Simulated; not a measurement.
# Ga2O3 (R-3c): O_i (6-fold void), q = +1, part 2 of 2

One charge state (+1) of a self-interstitial in Ga2O3 (R-3c), run in a cell of 80 host atoms with 1 O put in.

Plane-wave PAW DFT, PBEsol; relaxation and single points of a defect supercell at fixed charge in a uniform background.

So far. Step 2 (Geometry, PBEsol): Among the atoms that came to bonding distance: O55–O81 1.35 Å (from 2.08).

**3. Levels and charges at this geometry**

Level of this step: plane-wave PAW DFT, PBEsol; single point of a charged defect supercell on the structure relaxed with PBEsol; PAW set soft_1.

Defect states can disperse in a cell of this size, so the energy is taken again at a 2×2×2 shifted mesh, on the relaxed structure. This run also reports how far each state near the gap is spread, and the spin density at the nuclei.

The sampling is now a 2×2×2 shifted mesh.

File qp1_M1.point/input.yaml:

```yaml
crystal:
  checkpoint: "../qp1_M1.relax.run"
  host: checkpoint
total_charge: 1
basis:
  ecutwfc: 420
  xc_grid: 2
hamiltonian:
  xc: pbesol
  pseudopotentials: { kind: paw, paw: { folder: soft_1 }, xc_functional: pbe }
kpoints:
  mp_grid: { grid: [2, 2, 2], shift: [0.5, 0.5, 0.5] }
magnetization:
  spin_polarized: true
  initial_magnetization: 1
  spin_locking: { lock_magnetization: hard }
scf:
  occupations: { method: fermi_dirac, width: 0.01 }
  max_iter: 60
output:
  forces: true
  eigenvalues: true
  charged_corrections:
    epsilon: [4.48, 4.48, 4.34]
    static_epsilon: [13.08, 13.08, 18.82]
    defect_position: [0.011448, 0.008816, 0.479736]
  eigenstates: { localisation: true }
  populations: true
  efg: {}
checkpoint:
  read: "../qp1_M1.relax.run"
  write: "../qp1_M1.point.run"
  compress: false
  write_wavefunctions: false
  write_every: 100000
```

Command:

```sh
> dft run input.yaml --threads 4 --pin off --max-ram 15073MiB --backend cpu --events-out ev --progress --plain --runs-dir out
```

Numbers of over 12 decimals in the logs are rounded to 6 here.

Log:

```text
[...]
crystal.checkpoint: the structure is that of <dir>, a `relax` run, at its step 21: its result, under pbesol at a charge of 1 e; 81 atoms read, 0 with a starting moment; crystal.structure_sha256 for this input is
[...]
Crystal: 81 atoms, lattice volume = 776.784 Å³
Basis set: ecut = 420 eV, 15215 PW (Γ), exchange–correlation on 144×144×144 points (8 copies of the dense FFT grid, shifted against one another)
Bands: 436, of which v1, the nominal top of the filled ones, is band 355 counted from 1 (354 counted from 0)
Symmetry: 1 space group operations
[...]
k-points: 4 of 8 (time reversal used)
[...]
Starting moments: Σ|m| = 1 μB on 81 of 81 sites; this step starts from the density that it was given
[...]
SCF iter   8: F=-147299.543797 eV  HF=-147299.543797 eV  |F-HF|=1.66e-8  |Δ(HF+E_count)|=   3.04e-8  Δρ=1.37e-6 (↑1.04e-6 ↓1.37e-6)  dr2=3.44e-8  dr2_m=1.58e-9  M=1.000 μB ∫|m|=1.084 μB  ethr=1.41e-11  ⟨swp⟩=5.1  Hψ=10553  notcnv=0
SCF 1 converged in 8 iterations: F = -147299.543797 eV  dr2 = 3.44e-8
[...]
SCF converged after 8 iterations
Stability checked in part: among states of this total moment the steps that led to this state did not find it unstable. No probe was made; neither looks for a lower state of another moment (fixed_total_moment; see scf.lower_state_search)
Magnetization: 1.0000 μB (355.0000 up, 354.0000 down)
Absolute magnetization: 1.0842 μB (∫|ρ↑−ρ↓|, with the PAW one-centre terms)
[...]
Per-site moments (μB) at R_I (Å): [(2.3730877813310245e-5, 0.794463), (-3.750734039930221e-6, 0.793633), (0.00106566, 0.792918), [... 78 left out ...]
Free energy (F): -147299.543797 eV
[...]
Internal energy: -147299.543797 eV  (E = F + TS)
E sigma→0 (E₀):  -147299.543797 eV
Fermi energy:    9.691920 (↑ 10.765520, ↓ 9.691920) eV
[...]
--- Forces (eV/Å), atoms counted from 1 ---
  atom   1  Ga     0.00059126    -0.00463163    -0.00250121
  atom   2  Ga     0.00252714    -0.00408868     0.00184305
  [... 1 atom left out ...]
  atom   4  Ga     0.00480507    -0.01059612     0.00361767
  [... 1 atom left out ...]
  atom   6  O      0.05201735    -0.02813838     0.02438263
  [... 6 atoms left out ...]
  atom  13  Ga     0.01563473     0.02485414     0.00003843
  [... 14 atoms left out ...]
  atom  28  O      0.02066274    -0.02945703    -0.00417544
  [... 8 atoms left out ...]
  atom  37  O     -0.02892548    -0.02563461    -0.00295374
  [... 11 atoms left out ...]
  atom  49  O      0.01429990     0.00621836    -0.00961003
  [... 5 atoms left out ...]
  atom  55  O      0.03547754    -0.02414734     0.00143112
  [... 5 atoms left out ...]
  atom  61  Ga    -0.00478705    -0.00166934     0.00304211
  [... 18 atoms left out ...]
  atom  80  O     -0.02703308     0.00731625    -0.00215913
  atom  81  O     -0.08995089     0.00518538    -0.03954619
  max |Σ_I F_I| component: 1.51e-4 eV/Å
--- PAW observables at the nuclei: V_zz in 10²¹ V/m², potentials from the cell's mean, atoms counted from 1 ---
  [... 6 lines on atoms farther from the defect left out ...]
  atom   4  Ga V_zz =    +2.710370   η = 0.6441   by run symmetry: allowed
            electrostatic potential = -4134.716955 V   contact ρ = 191120.723123 e/Å³   contact ρ_s (e/Å³): all electrons +0.023323, valence +0.023036
  [... 2 lines on atoms farther from the defect left out ...]
  atom   6  O  V_zz =    +5.571141   η = 0.8755   by run symmetry: allowed
[...]
atom  13  Ga V_zz =    -7.248260   η = 0.5022   by run symmetry: allowed
[...]
atom  28  O  V_zz =    -5.048778   η = 0.7308   by run symmetry: allowed
[...]
atom  37  O  V_zz =    -4.117407   η = 0.5151   by run symmetry: allowed
[...]
atom  49  O  V_zz =    -4.049721   η = 0.9279   by run symmetry: allowed
[...]
atom  55  O  V_zz =   +21.661470   η = 0.5161   by run symmetry: allowed
[...]
atom  61  Ga V_zz =    +3.117624   η = 0.1598   by run symmetry: allowed
[...]
atom  80  O  V_zz =    -6.521770   η = 0.2973   by run symmetry: allowed
[...]
atom  81  O  V_zz =   +22.851226   η = 0.8475   by run symmetry: allowed
[...]
F Makov-Payne    = n/a  (the rows are of the electrons' constant alone; dft place-levels tells what screens the charge)
[...]
--- Band table (eV; the first three rows and the last of 8) ---
[...]
[... further k-points left out ...]
--- Löwdin populations: 81 sites ---
  site symbol       q [e]    m [muB]
     0     Ga     11.9701    -0.0002
     1     Ga     11.9689    -0.0001
  [... 1 atom left out ...]
     3     Ga     11.9723    -0.0015
  [... 1 atom left out ...]
     5      O      6.6456     0.0081
  [... 6 atoms left out ...]
    12     Ga     11.9739    -0.0097
  [... 14 atoms left out ...]
    27      O      6.6387    -0.0003
  [... 8 atoms left out ...]
    36      O      6.6073     0.1374
  [... 11 atoms left out ...]
    48      O      6.6112     0.0618
  [... 5 atoms left out ...]
    54      O      6.1808     0.2530
  [... 5 atoms left out ...]
    60     Ga     11.9721    -0.0022
  [... 18 atoms left out ...]
    79      O      6.6340     0.0024
    80      O      6.1172     0.4596
  spilling = 0.002474 (of n_electrons = 709.000000)
```

Run time: 5.1 min. Hardware: 4 threads of Arm Neoverse V2, shared host; peak memory 6.4 GiB; 19 min of CPU time.

Under PBEsol at a 2×2×2 shifted mesh the largest force component on this structure is 0.09 eV/Å.

From eigenstates.tsv, first k-point; energies on the run's zero. The participation number counts the atoms that a state is spread over, of 81; bands count from 0.

| spin | band | energy (eV) | occupation | participation | largest share on | share |
| --- | --- | --- | --- | --- | --- | --- |
| down | 348 | 8.853 | 1.00 | 35.6 | O79 | 0.07 |
| down | 349 | 8.883 | 1.00 | 39.6 | O39 | 0.05 |
| down | 350 | 8.894 | 1.00 | 28.3 | O70 | 0.10 |
| down | 351 | 8.903 | 1.00 | 34.3 | O5 | 0.08 |
| down | 352 | 8.918 | 1.00 | 30.3 | O6 | 0.08 |
| down | 353 | 9.394 | 1.00 | 8.1 | O81 | 0.27 |
| down | 354 | 9.980 | 0.00 | 4.2 | O81 | 0.41 |
| down | 355 | 12.269 | 0.00 | 79.3 | Ga41 | 0.02 |
| down | 356 | 14.062 | 0.00 | 78.0 | Ga41 | 0.02 |
| down | 357 | 15.056 | 0.00 | 44.0 | Ga42 | 0.07 |
| down | 358 | 15.105 | 0.00 | 58.1 | Ga42 | 0.05 |
| up | 349 | 8.865 | 1.00 | 36.4 | O79 | 0.06 |
| up | 350 | 8.884 | 1.00 | 29.8 | O70 | 0.09 |
| up | 351 | 8.897 | 1.00 | 33.6 | O5 | 0.08 |
| up | 352 | 8.905 | 1.00 | 30.7 | O35 | 0.08 |
| up | 353 | 9.148 | 1.00 | 9.1 | O81 | 0.22 |
| up | 354 | 9.240 | 1.00 | 10.2 | O81 | 0.22 |
| up | 355 | 12.260 | 0.00 | 79.3 | Ga42 | 0.02 |
| up | 356 | 14.052 | 0.00 | 77.9 | Ga41 | 0.02 |
| up | 357 | 14.987 | 0.00 | 25.2 | O81 | 0.12 |
| up | 358 | 15.077 | 0.00 | 45.6 | Ga42 | 0.09 |
| up | 359 | 15.152 | 0.00 | 61.9 | Ga53 | 0.04 |

Under PBEsol at the first k-point of a 2×2×2 shifted mesh, the highest filled state is spin down, spread over 8 of 81 atoms, and the lowest empty one, 0.59 eV above it, is spin down, spread over 4 of 81 atoms.

Valence electrons by atom (Löwdin), nearest atoms first, with the excess over far atoms of the same element, which can also hold differences between inequivalent host sites (the log counts sites from 0):

| atom | distance from the centre (Å) | electrons | excess |
| --- | --- | --- | --- |
| O81 | 1.07 | 6.117 | -0.521 |
| Ga61 | 1.95 | 11.972 | 0.005 |
| O49 | 1.98 | 6.611 | -0.028 |
| O28 | 2.05 | 6.639 | 0.000 |
| O6 | 2.09 | 6.646 | 0.007 |
| Ga13 | 2.20 | 11.974 | 0.006 |
| O37 | 2.29 | 6.607 | -0.031 |
| O80 | 2.33 | 6.634 | -0.005 |

The largest moments in the atoms' spheres: O81 0.30, O55 0.16, O37 0.12, O49 0.06, O66 0.03, O57 0.01 μB.

Contact couplings A = (2/3) μ0 ge μB gN μN ρs / (2S h), for each element's most abundant magnetic isotope:

| atom | isotope | distance from the centre (Å) | contact spin density (e/Å³) | A (MHz) |
| --- | --- | --- | --- | --- |
| Ga13 | 69Ga | 2.20 | -0.324 | -51.6 |
| O81 | 17O | 1.07 | 0.198 | -17.8 |
| O37 | 17O | 2.29 | 0.195 | -17.5 |
| O55 | 17O | 2.38 | 0.142 | -12.7 |
| Ga71 | 69Ga | 3.97 | -0.0734 | -11.7 |
| Ga42 | 69Ga | 2.97 | -0.0646 | -10.3 |
| Ga34 | 69Ga | 3.00 | -0.0561 | -8.9 |
| O66 | 17O | 4.35 | 0.0899 | -8.1 |
| O49 | 17O | 1.98 | 0.0655 | -5.9 |
| Ga61 | 69Ga | 1.95 | -0.0355 | -5.7 |

From the caveats of place-levels on the PBEsol run of this state at a 2×2×2 shifted mesh, each cut to its opening words:

- charge +1 (1 μB): its displacements don't fall off away from the defect: farther atoms stand 0.034 Å off the host's places

**4. Summary of results**

```json
{
 "charge": "+1",
 "total moment": "1.00 μB, locked in the input",
 "energy gained in the first finished relaxation of this state as set up": "4.17 eV, from the start as set up",
 "largest displacement from the places given at the start": "1.08 Å",
 "neighbours of O81": "O 1.35, Ga 1.86, O 2.37, O 2.39, O 2.46, O 2.47, Ga 2.53 Å",
 "correction by place-levels, image charge and alignment (PBEsol)": "0.25 eV",
 "highest filled state at the first k-point": "spin down, spread over 8 of 81 atoms",
 "lowest empty state at the first k-point": "0.59 eV above it, spin down, spread over 4 of 81 atoms",
 "largest moment in an atom's sphere": "0.30 μB on O81",
 "largest contact hyperfine coupling": "-52 MHz (69Ga, Ga13)"
}
```

What this shows: At charge +1 the cell relaxes by 4.17 eV from its start (a figure that depends in part on that start) in its first finished relaxation; after the last one (PBEsol) atoms stand up to 1.08 Å from the places given at the start; at the first k-point the highest filled state is spread over 8 of 81 atoms and the lowest empty one lies 0.59 eV above it. place-levels (PBEsol) holds charge +1 at 1 μB, and puts (+1/0) at 0.53 eV above the valence top, with a gap of 2.70 eV. The energy fell by 4.171 eV from the randomly displaced start; against the sites as typed, O81 ends farthest off, by 1.08 Å, once the mean shift is taken out. O81 ends 1.07 Å from where it was put, so the defect's name tells the start alone. Against a neutral run at the same places, place-levels reads the difference in charge as narrow (1.17 Å where it is widest against the cell, wide from 1.43 Å); the carrier so read can be that of either run. What this leaves open: PBEsol makes the gap too small and tends to spread out bound carriers.

[Logs are printed without paths, hosts, clocks, repeated set-up lines and the standing remarks that a program may print on its own settings, such as how far it seeks lower states.]

[Hosts, paths, dates, database ids (printed as entryN), source tags and the programs' standing remarks are cut or masked in the printed files.]

[A defect's name tells the site on which it was built; relaxed atoms can leave that site.]

[For some hosts the program warned that the k-mesh of the response run may be too coarse for force constants and the static dielectric constant; such warnings are not shown here.]
